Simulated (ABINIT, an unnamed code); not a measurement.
# Quasiparticle gap of SiC (Moissanite) in ABINIT, part 3 of 3

How does a plane-wave GW calculation on SiC (Moissanite) run from the first input to the gap?

ABINIT 10.8.3.22 (patched build); LDA and many-body steps on it, plane waves. Known limits of the many-body steps: not at the basis limit; coarse k mesh.

So far. Step 4 (Empty states on the mesh, 3×3×2 mesh, 49 bands): On this mesh the gap is 2.222 eV. Step 5 (Screening, 3×3×2 mesh, 45 bands, screening to 119.7 eV): Local fields lower ε∞ by 9 %. On a Γ-centred mesh this coarse the value itself is usually too large, while a short band sum pulls it down.

## (6) Self-energy, 3×3×2 mesh, 45 bands, screening to 119.7 eV

The self-energy is evaluated for the states that the input lists, and the levels follow from it, in one-shot runs by the linearised quasiparticle equation.

This step: G0W0 on LDA, plane waves, norm-conserving pseudopotentials.

Input file run.abi:

```
acell 3*1.0 Angstrom
rprim 
  3.075999999976 0.000000000005 0.000000000000
  -1.537999999993 2.663894142018 0.000000000000
  0.000000000000 0.000000000000 5.048000000000
ntypat 2
znucl 14 6
natom 4
typat 1 1 2 2
xred 
  0.333333333333 0.666666666667 0.000000000000
  0.666666666667 0.333333333333 0.500000000000
  0.333333333333 0.666666666667 0.385000000000
  0.666666666667 0.333333333333 0.885000000000
pp_dirpath "pseudos"
pseudos "Si.upf, C.upf"
ecut 37
ngkpt 3 3 2
nshiftk 1
shiftk 0 0 0
kptopt 1
chksymbreak 0
istwfk *1
occopt 1
irdwfk 1
optdriver 4
nband 45
gwcalctyp 0
ecutsigx 37
symsigma 1
nkptgw 3
kptgw 
  0.0000000000 0.0000000000 0.0000000000
  0.3333333333 0.3333333333 0.0000000000
  0.3333333333 0.0000000000 0.0000000000
bdgw 
  6 10
  7 10
  7 10
ecuteps 4.4
irdscr 1
ppmodel 1
indata_prefix "in"
outdata_prefix "out"
tmpdata_prefix "tmp"
```

Command:

```
abinit run.abi > log
```

Numbers of over 12 decimals in the logs are rounded to 6 here.

Log:

```text
.Version 10.8.3.22 of ABINIT. v10.8.2 released Aug 2026.

 Symmetries : space group P6_3 m c (#186); Bravais hP (primitive hexag.)
[... echo of the input left out ...]
== DATASET  1 ==================================================================
-   mpi_nproc: 1, omp_nthreads: -1 (-1 if OMP is not activated)

--- !DatasetInfo
iteration_state: {dtset: 1, }
dimensions: {natom: 4, nkpt: 6, mband: 45, nsppol: 1, nspinor: 1, nspden: 1, mpw: 3018, }
cutoff_energies: {ecut:  37.0, pawecutdg:  -1.0, }
electrons: {nelect:   1.60000000E+01, charge:   0.00000000E+00, occopt:   1.00000000E+00, tsmear:   1.00000000E-02, }

 SIGMA: Calculation of the GW corrections

 Based on a program developped by R.W. Godby, V. Olevano, G. Onida, and L. Reining.
 Incorporated in ABINIT by V. Olevano, G.-M. Rignanese, and M. Torrent.
.Using double precision arithmetic ; gwpc =  8

[... cell and pseudopotentials left out ...]
--------------------------------------------------------------------------------

 ==== K-mesh for the wavefunctions ====
 Number of points in the irreducible wedge :     6
[... list of points left out ...]
 Together with 12 symmetry operations and time-reversal symmetry
 yields    18 points in the full Brillouin Zone.

 ==== Q-mesh for screening function ====
 Number of points in the irreducible wedge :     6
[... list of points left out ...]
 Together with 12 symmetry operations and time-reversal symmetry
 yields    18 points in the full Brillouin Zone.

 vcoul_init : cutoff-mode = AUXILIARY_FUNCTION
 q-points for optical limit:   1
     1)      0.000010    0.000020    0.000030
 setmesh: FFT mesh size selected  =    27x   27x   54
          total number of points  =        39366

 Number of electrons calculated from density =   16.0000; Expected =   16.0000
 average of density, n =  0.057319
 r_s =    1.6089
 omega_plasma =   23.0944 [eV]

 === KS Band Gaps ===
  >>>> For spin  1
   Minimum direct gap =   4.3111 [eV], located at k-point      :   0.3333  0.0000  0.0000
   Fundamental gap    =   2.2220 [eV], Top of valence bands at :   0.0000  0.0000  0.0000
                                       Bottom of conduction at :   0.3333  0.3333  0.0000
 SIGMA fundamental parameters:
 PLASMON POLE MODEL  1
 number of plane-waves for SigmaX                 2997
 number of plane-waves for SigmaC and W            135
 number of plane-waves for wavefunctions          2997
 number of bands                                    45
 number of independent spin polarizations            1
 number of spinorial components                      1
 number of k-points in IBZ                           6
 number of q-points in IBZ                           6
 number of symmetry operations                      12
 number of k-points in BZ                           18
 number of q-points in BZ                           18
 number of frequencies for dSigma/dE                 9
 frequency step for dSigma/dE [eV]                0.25
 number of omega for Sigma on real axis              0
 max omega for Sigma on real axis  [eV]           0.00
 zcut for avoiding poles [eV]                     0.10

 EPSILON^-1 parameters (SCR file):
 dimension of the eps^-1 matrix on file            135
 dimension of the eps^-1 matrix used               135
 number of plane-waves for wavefunctions          2997
 number of bands                                    45
 number of q-points in IBZ                           6
 number of frequencies                               2
 number of real frequencies                          1
 number of imag frequencies                          1

 matrix elements of self-energy operator (all in [eV])

 Perturbative Calculation

--- !SelfEnergy_ee
iteration_state: {dtset: 1, }
kpoint     : [   0.000,    0.000,    0.000, ]
spin       : 1
KS_gap     :    4.582
QP_gap     :    5.345
Delta_QP_KS:    0.763
data: !SigmaeeData |
     Band     E0 <VxcDFT>   SigX SigC(E0)      Z dSigC/dE  Sig(E)    E-E0       E
        6   7.133 -14.990 -17.767   2.947   0.799  -0.252 -14.855   0.135   7.268
        7   7.133 -14.990 -17.767   2.947   0.799  -0.252 -14.855   0.135   7.268
        8   7.406 -14.790 -16.951   2.468   0.801  -0.248 -14.544   0.246   7.652
        9  11.988 -12.231  -6.614  -4.369   0.809  -0.236 -11.222   1.009  12.997
       10  13.440 -12.726  -6.990  -4.561   0.800  -0.250 -11.786   0.940  14.380

--- !SelfEnergy_ee
iteration_state: {dtset: 1, }
kpoint     : [   0.333,    0.333,    0.000, ]
spin       : 1
KS_gap     :    6.273
QP_gap     :    7.303
Delta_QP_KS:    1.030
data: !SigmaeeData |
     Band     E0 <VxcDFT>   SigX SigC(E0)      Z dSigC/dE  Sig(E)    E-E0       E
        7   3.355 -12.968 -16.502   3.269   0.790  -0.266 -13.177  -0.210   3.145
        8   3.355 -12.968 -16.502   3.269   0.790  -0.266 -13.177  -0.210   3.145
        9   9.628 -10.035  -5.275  -3.772   0.830  -0.205  -9.215   0.820  10.448
       10  15.267 -12.414  -6.320  -4.480   0.801  -0.249 -11.122   1.292  16.559

--- !SelfEnergy_ee
iteration_state: {dtset: 1, }
kpoint     : [   0.333,    0.000,    0.000, ]
spin       : 1
KS_gap     :    4.311
QP_gap     :    5.232
Delta_QP_KS:    0.921
data: !SigmaeeData |
     Band     E0 <VxcDFT>   SigX SigC(E0)      Z dSigC/dE  Sig(E)    E-E0       E
        7   5.627 -13.630 -16.244   2.626   0.800  -0.250 -13.620   0.010   5.637
        8   6.203 -14.579 -17.688   3.093   0.796  -0.256 -14.592  -0.013   6.190
        9  10.514 -10.835  -5.676  -4.054   0.823  -0.216  -9.927   0.908  11.422
       10  12.172 -11.492  -6.132  -4.080   0.816  -0.226 -10.448   1.045  13.217

== END DATASET(S) ==============================================================
================================================================================

 -outvars: echo values of variables after computation  --------
           etotal      0.0000000000E+00
            nband          45
             nkpt           6
          spgroup         186
 [... the other variables as echoed above ...]

 Calculation completed.
```

Numbers from this step:

| Quantity | Value |
| --- | --- |
| G0W0 gap on the points computed | 2.796 eV |
| starting gap on the mesh | 2.222 eV |
| k of the valence top | 0, 0, 0 |
| k of the conduction bottom | 0.3333, 0.3333, 0 |
| Z at the valence top | 0.801 |
| Z at the conduction bottom | 0.83 |
| least direct G0W0 gap on the computed points | 5.232 eV |

The gap on the mesh goes from 2.22 eV to 2.80 eV, a correction of +0.57 eV.

Limits: finite bands, cutoff and mesh; coarse k mesh. v1 is the top filled band, c1 the lowest empty one. The levels before and after the correction (eV, zero at the valence-band top of each column):

```tsv
	conduction bottom	valence top
Kohn-Sham	2.22	0.00
G0W0	2.80	0.00
```

```tsv
	level	energy (eV)
Kohn-Sham	Γ v3-v2	-0.273
Kohn-Sham	Γ v1	0.000
Kohn-Sham	Γ c1	4.582
Kohn-Sham	Γ c2	6.034
Kohn-Sham	(0.333 0.333 0) v2-v1	-4.051
Kohn-Sham	(0.333 0.333 0) c1	2.222
Kohn-Sham	(0.333 0.333 0) c2	7.861
G0W0	Γ v3-v2	-0.384
G0W0	Γ v1	0.000
G0W0	Γ c1	5.345
G0W0	Γ c2	6.728
G0W0	(0.333 0.333 0) v2-v1	-4.507
G0W0	(0.333 0.333 0) c1	2.796
G0W0	(0.333 0.333 0) c2	8.907
```

## (8) Results

```
LDA gap              : 2.22 eV, indirect
G0W0 gap on the mesh : 2.80 eV
GW settings          : 3×3×2 mesh, 45 bands, screening to 119.7 eV, Godby-Needs plasmon pole
known limits         : not at the basis limit; coarse k mesh
```

What this shows: G0W0 moves the gap on the mesh from 2.22 eV to 2.80 eV (+0.57 eV), with Z of 0.80 and 0.83 at the edges. Local fields lower the RPA ε∞ on this mesh from 9.63 to 8.80; a Γ-centred mesh this coarse tends to raise both, most where the direct gap is narrow, while a short band sum lowers them. Only 3 of the mesh's irreducible points were corrected, so a valley elsewhere could overtake. The dearest step here is «bands along the symmetry lines». Against experiment, by G0W0@LDA: the gap of 2.80 eV lies −0.53 eV from the measured 3.33 eV (kind not stated, quoted 2020). The calculation has static nuclei and no excitons; a measured gap holds zero-point and thermal motion, which mostly lowers it. Bands and cutoff are finite, so the gap is not at the basis limit. The miss can reach some tenths of an eV and take either sign; the mesh is an error of its own. In the G0W0 run levels were corrected at 3 k points alone, so a gap called «on the mesh» is the least over those, and an edge elsewhere would be missed. The 3×3×2 mesh is coarse for this cell, which bears on the long-range parts of exchange and screening.

[Paths, hosts, dates, memory and timing lines, banners, echoed tables and standing remarks are left out of the program output.]

[Logs are printed without paths, hosts, clocks, repeated set-up lines and the standing remarks that a program may print on its own settings, such as how far it seeks lower states.]

[Runs of the session that timed out or met a known fault of the program may be left out.]

[Hosts, paths, dates, database ids (printed as entryN), source tags and the programs' standing remarks are cut or masked in the printed files.]

[G0W0 gaps are taken among the corrected bands and points alone; a level outside them can change the order at an edge.]

[Where the unnamed code stands beside ABINIT at settings called matched, ABINIT's density can come from a denser mesh and the files from another edition; pairs whose starting gaps differed by over 0.03 eV were left out, so agreement reads better than it is.]
